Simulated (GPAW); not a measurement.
# A GW chain in GPAW: Tellurium (P3_121, 3 atoms a cell), part 2 of 2

Aim: the G0W0 gap of Tellurium (P3_121, 3 atoms a cell) on PBE, step by step.

GPAW 26.7.0; PBE and many-body steps on it, plane waves. Known limits of the many-body steps: not at the basis limit; model gap, bands may invert with spin-orbit coupling; no spin-orbit coupling; coarse k mesh.

So far. Step 3 (Bands along the symmetry lines): The gap is 0.154 eV, −0.014 eV from the run before at this level. Step 4 (Empty states on the mesh, 3×3×4 mesh, 131 bands): On this mesh the gap is 0.168 eV.

The database entry behind the starting cell differs from later determinations by our own check (inner coordinate of an old entry), so it need not match the best structure at ambient conditions.

**5. Screening and self-energy, 3×3×4 mesh, 121 bands, screening to 65 eV**

G0W0 replaces the xc potential by the self-energy, built once from these orbitals. Only a window of levels is corrected, while the sums run over the empty bands that the input names.

This step: G0W0 on PBE, plane waves, PAW.

run.py

```python
import json
import numpy as np
from gpaw.mpi import world
from gpaw.response.g0w0 import G0W0

gw = G0W0('full.gpw',
    filename='gw',
    kpts=[0, 13],
    bands=(7, 11),
    ecut=65,
    nbands=121,
    integrate_gamma='WS',
    ppa=True)
gw.calculate()
res = {mode: {k: v for k, v in r.items() if k != 'sigma_eskwn'}
       for mode, r in gw.all_results.items()}

if world.rank == 0:
    with open('result.json', 'w') as f:
        json.dump(res, f, default=lambda x: x.tolist())
```

The run is started by

```sh
mpirun -n 4 gpaw python run.py
```

Numbers of over 12 decimals in the logs are rounded to 6 here.

The program printed:

```text
Using integrator: PointIntegrator
FrequencyGridDescriptor(from 0.000+0.000j to 0.000+27.211j eV, 2 points)
Nonperiodic BCs:  [False False False]
Using integrator: PointIntegrator
FrequencyGridDescriptor(from 0.000+0.000j to 0.000+27.211j eV, 2 points)
Nonperiodic BCs:  [False False False]
  ___  _ _ _
 |   || | | |
 | | || | | |
 |__ ||_____|
 |___|

BZ k-points: Symmetries present (total): 2

  [... matrices ...]
36 k-points: 3 x 3 x 4 Monkhorst-Pack grid + [0.000000,0.000000,1/8]
14 k-points in the irreducible part of the Brillouin zone
       k-points in crystal coordinates                weights
   0:     0.00000000    0.00000000    0.00000000          1/36
   1:     0.00000000    0.00000000    0.25000000          2/36
   2:     0.00000000    0.00000000    0.50000000          1/36
   3:     0.33333333   -0.33333333   -0.25000000          2/36
   4:     0.33333333   -0.33333333    0.00000000          2/36
   5:     0.33333333   -0.33333333    0.25000000          2/36
   6:     0.33333333   -0.33333333    0.50000000          2/36
   7:     0.33333333    0.00000000   -0.25000000          4/36
   8:     0.33333333    0.00000000    0.00000000          4/36
   9:     0.33333333    0.00000000    0.25000000          4/36
          ...
  13:     0.33333333    0.33333333    0.50000000          2/36

Distributing spins, k-points and bands (1 x 2 x 4) over 4 processes
Number of blocks: 1

Quasi particle states:
k-points (IBZ indices): [0, 13]
Band range: (7, 11)
  [... matrices ...]
Computational parameters:
Plane wave cut-off: 65 eV
Number of bands: 121
Coulomb cutoff: None
Broadening: 0.1 eV

fxc modes: GW
Kernel: RPA
Using Godby-Needs plasmon-pole approximation:
  Fitting energy: i*E0, E0 = 1.000 Hartree
Summing all q:

Calculating screened Coulomb potential
No Coulomb truncation
FrequencyGridDescriptor(from 0.000+0.000j to 0.000+27.211j eV, 2 points)
Removing empty qpoint cache files...

Calculating chi0 body with:
    Ground state adapter containing:
    Number of spins: 1
    Number of kpoints: 36
    Number of irreducible kpoints: 14
    Number of completely occupied states: 9
    Number of partially occupied states: 9
    Occupied states memory: 2.373046875 M / cpu

    Linear response parametrization:
    q_c: [0.0, 0.0, 0.0]
    Number of frequency points: 2
    Planewave cutoff: 65.0
    Number of bands: 121
    Number of planewaves: 109
    Broadening (eta): 1e-06
    comm.size: 4
    kncomm.size: 4
    blockcomm.size: 1

    Memory estimate of potentially large arrays:
        chi0_wGG: 0.362579 M / cpu
Integrating chi0 body.

Symmetries of q_c:
    Direct symmetries (Uq -> q): 2
    Indirect symmetries (TUq -> q): 2
In total 4 allowed symmetries.

  [... matrices ...]
14 groups of equivalent kpoints. 61.111111% reduction.

Integral kind: response function
Integrating chi0 head and wings.

Symmetries of q_c:
    Direct symmetries (Uq -> q): 2
    Indirect symmetries (TUq -> q): 2
In total 4 allowed symmetries.

  [... matrices ...]
14 groups of equivalent kpoints. 61.111111% reduction.

Integral kind: response function wings

Calculating chi0 body with:
    Ground state adapter containing:
    Number of spins: 1
    Number of kpoints: 36
    Number of irreducible kpoints: 14
    Number of completely occupied states: 9
    Number of partially occupied states: 9
    Occupied states memory: 2.373046875 M / cpu

[... the further q-points ...]

Results:
f:      Occupation numbers
eps:     KS-eigenvalues [eV]
vxc:     KS vxc [eV]
exx:     Exact exchange [eV]
sigma:   Self-energies [eV]
dsigma:  Self-energy derivatives
Z:       Renormalization factors
qp:      QP-energies [eV]

k-point 0 (0): (0.000, 0.000, 0.000)                GW
band       f     eps     vxc     exx   sigma  dsigma       Z      qp
                                                                   GW
   7   1.000   4.051 -13.145 -15.093   1.825  -0.312   0.762   3.958
   8   1.000   4.879 -13.491 -15.301   1.719  -0.308   0.765   4.809
   9   0.000   6.732 -14.235 -10.794  -3.018  -0.300   0.769   7.057
  10   0.000   6.732 -14.235 -10.794  -3.018  -0.300   0.769   7.057

k-point 1 (13): (0.333, 0.333, 0.500)                GW
band       f     eps     vxc     exx   sigma  dsigma       Z      qp
                                                                   GW
   7   1.000   5.729 -14.500 -15.214   0.821  -0.291   0.774   5.811
   8   1.000   5.729 -14.500 -15.214   0.821  -0.291   0.774   5.811
   9   0.000   5.897 -13.883 -10.785  -2.715  -0.287   0.777   6.195
  10   0.000   7.057 -13.855 -10.519  -2.968  -0.292   0.774   7.341
```

Elapsed: 71 s, on 4 MPI ranks of Intel Xeon Platinum 8259CL at 2.50GHz (Skylake/Cascade Lake), shared host; peak memory 1.1 GiB.

Numbers from this step:

```
G0W0 gap on the points computed              : 0.3831 eV
least direct G0W0 gap on the computed points : 0.3831 eV
Z at the valence top                         : 0.7743
Z at the conduction bottom                   : 0.7769
starting gap on the mesh                     : 0.1680 eV
k of the valence top                         : 0.3333, 0.3333, 0.5
k of the conduction bottom                   : 0.3333, 0.3333, 0.5
```

The gap on the mesh goes from 0.17 eV to 0.38 eV, a correction of +0.22 eV.

Limits: finite bands, cutoff and mesh; model gap, bands may invert with spin-orbit coupling; no spin-orbit coupling; coarse k mesh. v1 is the top filled band, c1 the lowest empty one. The levels before and after the correction (eV, zero at the valence-band top of each column):

```tsv
	conduction bottom	valence top
Kohn-Sham	0.17	0.00
G0W0	0.38	0.00
```

```tsv
	level	energy (eV)
Kohn-Sham	(0.333 0.333 0.5) v2-v1	0.000
Kohn-Sham	(0.333 0.333 0.5) c1	0.168
Kohn-Sham	(0.333 0.333 0.5) c2	1.328
G0W0	(0.333 0.333 0.5) v2-v1	0.000
G0W0	(0.333 0.333 0.5) c1	0.383
G0W0	(0.333 0.333 0.5) c2	1.530
```

**6. Where the time went**

Times are wall times on 4 MPI ranks of Intel Xeon Platinum 8259CL at 2.50GHz (Skylake/Cascade Lake), shared host, good to a factor of about two.

```tsv
step	time	share	memory (GiB)
ground state	17 s	10 %	0.7
bands along the symmetry lines	24 s	15 %	0.76
empty states on the mesh	49 s	31 %	0.82
screening and self-energy	71 s	44 %	1.1
```

**7. What came out**

```
PBE gap              : 0.15 eV, indirect (only 14 meV under the direct gap)
G0W0 gap on the mesh : 0.38 eV
GW settings          : 3×3×4 mesh, 121 bands, screening to 65 eV, Godby-Needs plasmon pole
known limits         : not at the basis limit; model gap, bands may invert with spin-orbit coupling; no spin-orbit coupling; coarse k mesh
```

In words: G0W0 moves the gap on the mesh from 0.17 eV to 0.38 eV (+0.22 eV), with Z of 0.77 and 0.78 at the edges. Only 2 of the mesh's irreducible points were corrected, so a valley elsewhere could overtake. Bands and cutoff are finite, so the gap is not at the basis limit. The miss can reach some tenths of an eV and take either sign; the mesh is an error of its own. These stock PAW sets were not made for GW; the filled d or f shell of Te lies in the frozen core, which bears on start and correction. In the G0W0 run levels were corrected at 2 k points alone, so a gap called «on the mesh» is the least over those, and an edge elsewhere would be missed. The 3×3×4 mesh is coarse for this cell, which bears on the long-range parts of exchange and screening. With atoms this heavy and so narrow a gap, spin-orbit coupling can invert the bands. These scalar-relativistic gaps are then model values, not to be set against experiment, and a spin-orbit change taken from DFT can't simply be added.

[Paths, hosts, dates, memory and timing lines, banners, echoed tables and standing remarks are left out of the program output.]

[Logs are printed without paths, hosts, clocks, repeated set-up lines and the standing remarks that a program may print on its own settings, such as how far it seeks lower states.]

[Runs of the session that timed out or met a known fault of the program may be left out.]

[Hosts, paths, dates, database ids (printed as entryN), source tags and the programs' standing remarks are cut or masked in the printed files.]
